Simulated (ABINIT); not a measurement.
# A GW chain in ABINIT: RbH (Fm-3m), part 3 of 3

How does a plane-wave GW calculation on RbH (Fm-3m) run from the first input to the gap?

ABINIT 10.8.3; LDA and many-body steps on it, plane waves. Known limits of the many-body steps: not at the basis limit; no spin-orbit coupling.

So far. Step 4 (Empty states on the mesh, 4×4×4 mesh, 40 bands): On this mesh the gap is 2.536 eV. Step 5 (Screening, 4×4×4 mesh, 36 bands, screening to 87.1 eV): Local fields lower ε∞ by 13 %.

The database entry behind the starting cell differs from later determinations by our own check (0.1 to 0.3 % short, probably kX units), so it need not match the best structure at ambient conditions.

### 6. Self-energy, 4×4×4 mesh, 36 bands, screening to 87.1 eV

The self-energy is evaluated for the states that the input lists, and the levels follow from it, in one-shot runs by the linearised quasiparticle equation.

This step: G0W0 on LDA, plane waves, norm-conserving pseudopotentials.

The input, run.abi:

```
acell 3*1.0 Angstrom
rprim 
  -0.000000000000 3.018500000000 3.018500000000
  3.018500000000 -0.000000000000 3.018500000000
  3.018500000000 3.018500000000 0.000000000000
ntypat 2
znucl 37 1
natom 2
typat 1 2
xred 
  0.000000000000 0.000000000000 0.000000000000
  0.500000000000 0.500000000000 0.500000000000
pp_dirpath "pseudos"
pseudos "Rb.upf, H.upf"
ecut 31
ngkpt 4 4 4
nshiftk 1
shiftk 0 0 0
kptopt 1
chksymbreak 0
istwfk *1
occopt 1
irdwfk 1
optdriver 4
nband 36
gwcalctyp 0
ecutsigx 31
symsigma 1
nkptgw 2
kptgw 
  0.5000000000 0.0000000000 0.0000000000
  0.0000000000 0.0000000000 0.0000000000
bdgw 
  3 8
  2 9
ecuteps 3.2
irdscr 1
ppmodel 1
indata_prefix "in"
outdata_prefix "out"
tmpdata_prefix "tmp"
```

On the command line:

```bash
OMP_NUM_THREADS=1 mpirun -n 4 abinit run.abi > log
```

Numbers of over 12 decimals in the logs are rounded to 6 here.

The program printed:

```text
.Version 10.8.3 of ABINIT. v10.8.2 released Aug 2026.

 Symmetries : space group Fm -3 m (#225); Bravais cF (face-center cubic)
[... echo of the input left out ...]
== DATASET  1 ==================================================================
-   mpi_nproc: 4, omp_nthreads: 1 (-1 if OMP is not activated)

--- !DatasetInfo
iteration_state: {dtset: 1, }
dimensions: {natom: 2, nkpt: 8, mband: 36, nsppol: 1, nspinor: 1, nspden: 1, mpw: 3119, }
cutoff_energies: {ecut:  31.0, pawecutdg:  -1.0, }
electrons: {nelect:   1.00000000E+01, charge:   0.00000000E+00, occopt:   1.00000000E+00, tsmear:   1.00000000E-02, }

 SIGMA: Calculation of the GW corrections

 Based on a program developped by R.W. Godby, V. Olevano, G. Onida, and L. Reining.
 Incorporated in ABINIT by V. Olevano, G.-M. Rignanese, and M. Torrent.
.Using double precision arithmetic ; gwpc =  8

[... cell and pseudopotentials left out ...]
--------------------------------------------------------------------------------

 ==== K-mesh for the wavefunctions ====
 Number of points in the irreducible wedge :     8
[... list of points left out ...]
 Together with 48 symmetry operations and time-reversal symmetry
 yields    64 points in the full Brillouin Zone.

 ==== Q-mesh for screening function ====
 Number of points in the irreducible wedge :     8
[... list of points left out ...]
 Together with 48 symmetry operations and time-reversal symmetry
 yields    64 points in the full Brillouin Zone.

 vcoul_init : cutoff-mode = AUXILIARY_FUNCTION
 q-points for optical limit:   1
     1)      0.000010    0.000020    0.000030
 setmesh: FFT mesh size selected  =    45x   45x   45
          total number of points  =        91125

 Number of electrons calculated from density =   10.0000; Expected =   10.0000
 average of density, n =  0.026940
 r_s =    2.0694
 omega_plasma =   15.8327 [eV]

 === KS Band Gaps ===
  >>>> For spin  1
   Minimum direct gap =   2.5356 [eV], located at k-point      :   0.5000  0.0000  0.0000
   Fundamental gap    =   2.5356 [eV], Top of valence bands at :   0.5000  0.0000  0.0000
                                       Bottom of conduction at :   0.5000  0.0000  0.0000
 SIGMA fundamental parameters:
 PLASMON POLE MODEL  1
 number of plane-waves for SigmaX                 3119
 number of plane-waves for SigmaC and W            113
 number of plane-waves for wavefunctions          3119
 number of bands                                    36
 number of independent spin polarizations            1
 number of spinorial components                      1
 number of k-points in IBZ                           8
 number of q-points in IBZ                           8
 number of symmetry operations                      48
 number of k-points in BZ                           64
 number of q-points in BZ                           64
 number of frequencies for dSigma/dE                 9
 frequency step for dSigma/dE [eV]                0.25
 number of omega for Sigma on real axis              0
 max omega for Sigma on real axis  [eV]           0.00
 zcut for avoiding poles [eV]                     0.10

 EPSILON^-1 parameters (SCR file):
 dimension of the eps^-1 matrix on file            113
 dimension of the eps^-1 matrix used               113
 number of plane-waves for wavefunctions          3119
 number of bands                                    36
 number of q-points in IBZ                           8
 number of frequencies                               2
 number of real frequencies                          1
 number of imag frequencies                          1

 matrix elements of self-energy operator (all in [eV])

 Perturbative Calculation

--- !SelfEnergy_ee
iteration_state: {dtset: 1, }
kpoint     : [   0.500,    0.000,    0.000, ]
spin       : 1
KS_gap     :    2.536
QP_gap     :    4.939
Delta_QP_KS:    2.403
data: !SigmaeeData |
     Band     E0 <VxcDFT>   SigX SigC(E0)      Z dSigC/dE  Sig(E)    E-E0       E
        3 -10.629 -15.147 -20.890   3.167   0.780  -0.282 -17.156  -2.008 -12.638
        4 -10.629 -15.147 -20.890   3.167   0.780  -0.282 -17.156  -2.008 -12.638
        5  -0.550 -10.050 -13.445   1.740   0.783  -0.277 -11.346  -1.295  -1.846
        6   1.985  -6.866  -2.799  -2.743   0.838  -0.194  -5.758   1.108   3.093
        7   5.472  -8.410  -3.519  -2.904   0.828  -0.208  -6.764   1.646   7.119
        8   5.472  -8.410  -3.519  -2.904   0.828  -0.208  -6.764   1.646   7.119

--- !SelfEnergy_ee
iteration_state: {dtset: 1, }
kpoint     : [   0.000,    0.000,    0.000, ]
spin       : 1
KS_gap     :    8.543
QP_gap     :   11.063
Delta_QP_KS:    2.520
data: !SigmaeeData |
     Band     E0 <VxcDFT>   SigX SigC(E0)      Z dSigC/dE  Sig(E)    E-E0       E
        2 -10.571 -15.220 -20.959   3.169   0.780  -0.282 -17.225  -2.005 -12.576
        3 -10.571 -15.220 -20.959   3.169   0.780  -0.282 -17.225  -2.005 -12.576
        4 -10.571 -15.220 -20.959   3.169   0.780  -0.282 -17.225  -2.005 -12.576
        5  -2.552  -8.347 -12.018   1.921   0.783  -0.277  -9.717  -1.369  -3.921
        6   5.991  -9.057  -4.545  -3.064   0.794  -0.259  -7.907   1.150   7.142
        7   6.044  -8.470  -3.307  -3.067   0.823  -0.215  -6.744   1.726   7.769
        8   6.044  -8.470  -3.307  -3.067   0.823  -0.215  -6.744   1.726   7.769
        9   6.044  -8.470  -3.307  -3.067   0.823  -0.215  -6.744   1.726   7.769

== END DATASET(S) ==============================================================
================================================================================

 -outvars: echo values of variables after computation  --------
           etotal      0.0000000000E+00
            nband          36
             nkpt           8
          spgroup         225
 [... the other variables as echoed above ...]

 Calculation completed.
```

Run time: 3.5 s. Hardware: 4 MPI ranks of Intel Xeon Platinum 8488C (Sapphire Rapids), shared host; peak memory 0.52 GiB.

This step gave:

```yaml
g0w0_gap_on_the_points_computed: 4.939 eV
starting_gap_on_the_mesh: 2.536 eV
k_of_the_valence_top: 0.5, 0, 0
k_of_the_conduction_bottom: 0.5, 0, 0
z_at_the_valence_top: 0.783
z_at_the_conduction_bottom: 0.838
least_direct_g0w0_gap_on_the_computed_points: 4.939 eV
```

The gap on the mesh goes from 2.54 eV to 4.94 eV, a correction of +2.40 eV.

Limits: finite bands, cutoff and mesh; no spin-orbit coupling. v1 is the top filled band, c1 the lowest empty one. Levels before and after the correction, in eV, zero at the valence-band top of each column:

```csv
,conduction bottom,valence top
Kohn-Sham,2.54,0.00
G0W0,4.94,0.00
```

```csv
,level,energy (eV)
Kohn-Sham,(0.5 0 0) v3-v2,-10.079
Kohn-Sham,(0.5 0 0) v1,0.000
Kohn-Sham,(0.5 0 0) c1,2.536
Kohn-Sham,(0.5 0 0) c2-c3,6.023
G0W0,(0.5 0 0) v3-v2,-10.792
G0W0,(0.5 0 0) v1,0.000
G0W0,(0.5 0 0) c1,4.939
G0W0,(0.5 0 0) c2-c3,8.965
```

### 7. Where the time went

Times are wall times on 4 MPI ranks of Intel Xeon Platinum 8488C (Sapphire Rapids), shared host, good to a factor of about two.

```csv
step,time,share,memory (GiB)
ground state,5.2 s,19 %,0.35
bands along the symmetry lines,8.6 s,31 %,0.32
empty states on the mesh,5.9 s,21 %,0.31
screening,4.4 s,16 %,0.5
self-energy,3.5 s,13 %,0.52
```

### 8. Results

- LDA gap: 2.54 eV, direct
- G0W0 gap on the mesh: 4.94 eV
- GW settings: 4×4×4 mesh, 36 bands, screening to 87.1 eV, Godby-Needs plasmon pole
- known limits: not at the basis limit; no spin-orbit coupling

G0W0 moves the gap on the mesh from 2.54 eV to 4.94 eV (+2.40 eV), with Z of 0.78 and 0.84 at the edges. Local fields lower the RPA ε∞ on this mesh from 3.32 to 2.90. Only 2 of the mesh's irreducible points were corrected, so a valley elsewhere could overtake. Bands and cutoff are finite, so the gap is not at the basis limit. The miss can reach some tenths of an eV and take either sign; the mesh is an error of its own. In the G0W0 run levels were corrected at 2 k points alone, so a gap called «on the mesh» is the least over those, and an edge elsewhere would be missed. The many-body steps are scalar-relativistic: spin-orbit coupling is not in them.

[Paths, hosts, dates, memory and timing lines, banners, echoed tables and standing remarks are left out of the program output.]

[Logs are printed without paths, hosts, clocks, repeated set-up lines and the standing remarks that a program may print on its own settings, such as how far it seeks lower states.]

[Runs of the session that timed out or met a known fault of the program may be left out.]

[Hosts, paths, dates, database ids (printed as entryN), source tags and the programs' standing remarks are cut or masked in the printed files.]

[G0W0 gaps are taken among the corrected bands and points alone; a level outside them can change the order at an edge.]

[Where the unnamed code stands beside ABINIT at settings called matched, ABINIT's density can come from a denser mesh and the files from another edition; pairs whose starting gaps differed by over 0.03 eV were left out, so agreement reads better than it is.]
